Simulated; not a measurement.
# P (Cmce, 4 atoms in the cell): zone-centre modes under pressure, part 2 of 2

Wanted: Grüneisen parameters and pressure coefficients of the modes of P (Cmce, 4 atoms in the cell).

DFT PBE+D3(BJ), scalar-relativistic, plane waves, PAW; PAW set soft_1.

So far, highest optical mode at the zone centre (no LO-TO term) (cm⁻¹): step 5 (zone-centre response at rest) 462; step 7 (volume ratio 1.06) 462.

### Step 9. Zone-centre modes of the member: 0.9 times the volume at rest

The zone-centre modes follow for 0.9 times the volume at rest.

input.yaml reads:

```yaml
crystal:
  lattice:
    - [1.6743173266, -4.9353100655, 0.0]
    - [1.6743173266, 4.9353100655, 0.0]
    - [0.0, 0.0, 3.8434527716]
  atoms:
    - { symbol: P, position: [0.8888793526, 0.1111206474, 0.0582883272] }
    - { symbol: P, position: [0.6111206474, 0.3888793526, 0.5582883272] }
    - { symbol: P, position: [0.1111206474, 0.8888793526, 0.9417116728] }
    - { symbol: P, position: [0.3888793526, 0.6111206474, 0.4417116728] }
kpoints:
  mp_grid: { grid: [16, 16, 12] }
hamiltonian:
  xc: pbe
  dispersion: d3bj
  pseudopotentials: { kind: paw, paw: { folder: soft_1 } }
scf:
  occupations: { method: methfessel_paxton, width: 0.2 }
output:
  eigenvalues: true
phonons:
  method: dfpt
```

The run is started by

```sh
$ dft run input.yaml --threads 4 --pin off --max-ram 16384MiB --backend cpu --events-out ev --progress --plain --runs-dir out
```

Elapsed: 36 s, on 4 threads of Intel Xeon 6975P-C (Granite Rapids), shared host; peak memory 2.4 GiB; 2.2 min of CPU time.

Numbers from this step:

| Item | Value |
| --- | --- |
| sum-rule residual before enforcement | 2.56e-5 eV/Å² |
| highest optical mode at the zone centre (no LO-TO term) | 448.5 cm⁻¹ |
| lowest optical zone-centre mode | 44.82 cm⁻¹ |

Patterns of degenerate modes are one choice out of their space. Modes at Γ:

```
mode  frequency (cm⁻¹)  symmetry
   1               0.0  acoustic
   2               0.0  acoustic
   3               0.0  acoustic
   4              44.8       B1u
   5             171.3       B1g
   6             204.1       B3g
   7             374.1       B3g
   8             381.9        Ag
   9             396.2       B2g
  10             401.6        Au
  11             422.2        Ag
  12             448.5       B2u
```

Displacements in mode 4 (44.8 cm⁻¹), the largest set to 1:
```
P1   0.00  1.00  0.00
P2   0.00 -1.00  0.00
P3   0.00  1.00  0.00
P4   0.00 -1.00  0.00
```

Displacements in mode 9 (396.2 cm⁻¹), the largest set to 1:
```
P1  -1.00  0.00  0.00
P2  -1.00  0.00  0.00
P3   1.00  0.00  0.00
P4   1.00  0.00  0.00
```

The lowest optical mode is real, 44.8 cm⁻¹, and the highest lies at 448.5 cm⁻¹.

Between step 5 and this run (volume ratio 0.9) the value for the highest optical mode at the zone centre (no LO-TO term) moves from 462 cm⁻¹ to 449 cm⁻¹ (-3 %).

### Step 10. The series together

The members are set side by side, also those not shown above.

Each row is one cell with its response, relaxed at fixed volume as far as symmetry leaves anything free; energies are extrapolated to zero smearing, and E0 is that at rest; shape and atoms are relaxed in each cell where symmetry leaves them free; all runs use 16×16×12 k points and Methfessel-Paxton smearing of 0.2 eV. State of the crystal along the series:

```
volume ratio  V (Å³/atom)  pressure (GPa)  E - E0 (meV/atom)  first cell vector (Å)  third cell vector (Å)
         0.9        15.88           3.284              16.49                  5.212                  3.844
        0.92        16.23            2.42              10.23                  5.244                  3.907
        0.94        16.59            1.74              5.678                  5.271                  3.975
        0.96        16.94            1.15              2.522                  5.297                  4.045
        0.98        17.29          0.5759             0.6184                  5.326                  4.111
        0.99        17.47          0.2829             0.1487                  5.343                  4.139
           1        17.64         8.97e-4                  0                  5.362                  4.167
        1.02           18         -0.5184             0.5951                  5.401                  4.219
        1.04        18.35         -0.9663              2.245                  5.442                  4.267
        1.06         18.7           -1.35              4.806                  5.486                  4.313
```

Each mode is tracked from rest by its pattern, and modes that stay within 0.3 cm⁻¹ of each other stand once; shape and atoms are relaxed in each cell where symmetry leaves them free; all runs use 16×16×12 k points and Methfessel-Paxton smearing of 0.2 eV. Optical modes along the series:

```
V (Å³/atom)  mode 4 B1u (cm⁻¹)  mode 5 B1g (cm⁻¹)  mode 6 B3g (cm⁻¹)  mode 7 Ag (cm⁻¹)  mode 8 B3g (cm⁻¹)  mode 9 Au (cm⁻¹)  mode 10 B2g (cm⁻¹)  mode 11 Ag (cm⁻¹)  mode 12 B2u (cm⁻¹)
      15.88              44.82              171.3              204.1             381.9              374.1             401.6               396.2              422.2               448.5
      16.23              54.04              173.5              207.3             377.2              379.3             405.7               403.7              427.7               452.1
      16.59              64.72              175.8              210.6             373.1              386.4               410               411.4              435.5               455.9
      16.94              74.35                178              213.5             370.1              393.5             413.5                 417              441.8               459.1
      17.29              83.03              179.7              215.8             368.6              399.1             415.3               420.2              445.8               461.1
      17.47               86.3              180.4              216.5             367.1              400.8             415.6                 421                447               461.7
      17.64              89.12                181              217.1               365              402.4             415.7               421.5              447.7                 462
         18              93.95                182              218.1               360              405.1             415.4               421.9              448.3               462.2
      18.35              98.22              182.9              218.8             355.7              407.6               415                 422              448.5               462.2
       18.7                102              183.8              219.5             351.8              409.8             414.5               421.9              448.5               461.9
```

From cubic fits (parabolas where under five rows exist) of ln ω and P against ln V through the rows within about 4 % of rest: γ = −d ln ω / d ln V and dω/dP = γ ω / B. Slopes at rest:

```
       mode  fitted frequency at rest (cm⁻¹)  Grüneisen parameter γ  dω/dP (cm⁻¹/GPa)
 mode 4 B1u                             89.2                  -2.96             -9.57
 mode 5 B1g                              181                  -0.31             -2.06
 mode 6 B3g                            217.1                  -0.25             -1.96
  mode 7 Ag                            364.9                   0.62              8.19
 mode 8 B3g                            402.4                  -0.35             -5.14
  mode 9 Au                            415.7                      0              0.03
mode 10 B2g                            421.5                  -0.08             -1.26
 mode 11 Ag                            447.7                  -0.13             -2.04
mode 12 B2u                              462                  -0.05             -0.91
```

### Step 11. Outcome

| Item | Value |
| --- | --- |
| members | 10 |
| highest optical mode at the zone centre (no LO-TO term), at rest | 462.0 cm⁻¹ |
| bulk modulus at rest | 27.6 GPa |
| mode 9 Au, γ | 0.00 |
| mode 10 B2g, γ | -0.08 |
| mode 11 Ag, γ | -0.13 |
| mode 12 B2u, γ | -0.05 |

**Reading.** The series spans -1.3 to 3.3 GPa, and the slope at rest gives a bulk modulus of 28 GPa. Among the modes in the table of slopes γ runs from -2.96 (mode 4 B1u) to 0.62 (mode 7 Ag). A negative γ means that the mode softens under pressure. One k mesh and one cutoff serve the ground states and modes of all volumes. These are harmonic frequencies at zero temperature: anharmonic shifts, linewidths and thermal expansion are left out. With no gap, or one that is small against the smearing, the frequencies hang on the k mesh and the smearing, most of all near Kohn anomalies. In the phonons the program holds the C6 weights of the dispersion term fixed, leaving out their change with coordination. Only the zone centre was solved, so an instability at another wavevector cannot show here.

Comparison with the measured values:

```
                quantity  measured  PBE+D3(BJ), PAW; PAW set soft_1
  lattice constant a (Å)     3.313                   3.322 (+0.3 %)
  lattice constant b (Å)    10.473                  10.197 (-2.6 %)
  lattice constant c (Å)     4.374                   4.167 (-4.7 %)
Raman mode, A_g^1 (cm⁻¹)       361                     365 (+1.1 %)
Raman mode, A_g^2 (cm⁻¹)       466                     448 (-3.9 %)
```

Measured values from arxiv:1511.02668 (2015) and pmc:6362402 (2019).

How well it matches: The lattice constant a is off by +0.3 %: good agreement. The lattice constant b is off by -2.6 %: a clear miss. The lattice constant c is off by -4.7 %: a clear miss. The Raman mode is off by +1.1 %: good agreement. The Raman mode is off by -3.9 %: fair agreement. The grades are ours: good and fair within 0.7 and 1.5 % for the lattice constant a, 0.7 and 1.5 % for the lattice constant b, 0.8 and 2 % for the lattice constant c and 3 and 7 % for the Raman mode. 1 further measured lines are left out: they lack a usable label, or no computed mode of their label or degeneracy could be paired (by label, or within 15 % without labels). For lattice constants and Raman mode the calculation has a static lattice, without zero-point motion or thermal expansion.

[Logs are printed without paths, hosts, clocks, repeated set-up lines and the standing remarks that a program may print on its own settings, such as how far it seeks lower states.]

[Hosts, paths, dates, database ids (printed as entryN), source tags and the programs' standing remarks are cut or masked in the printed files.]
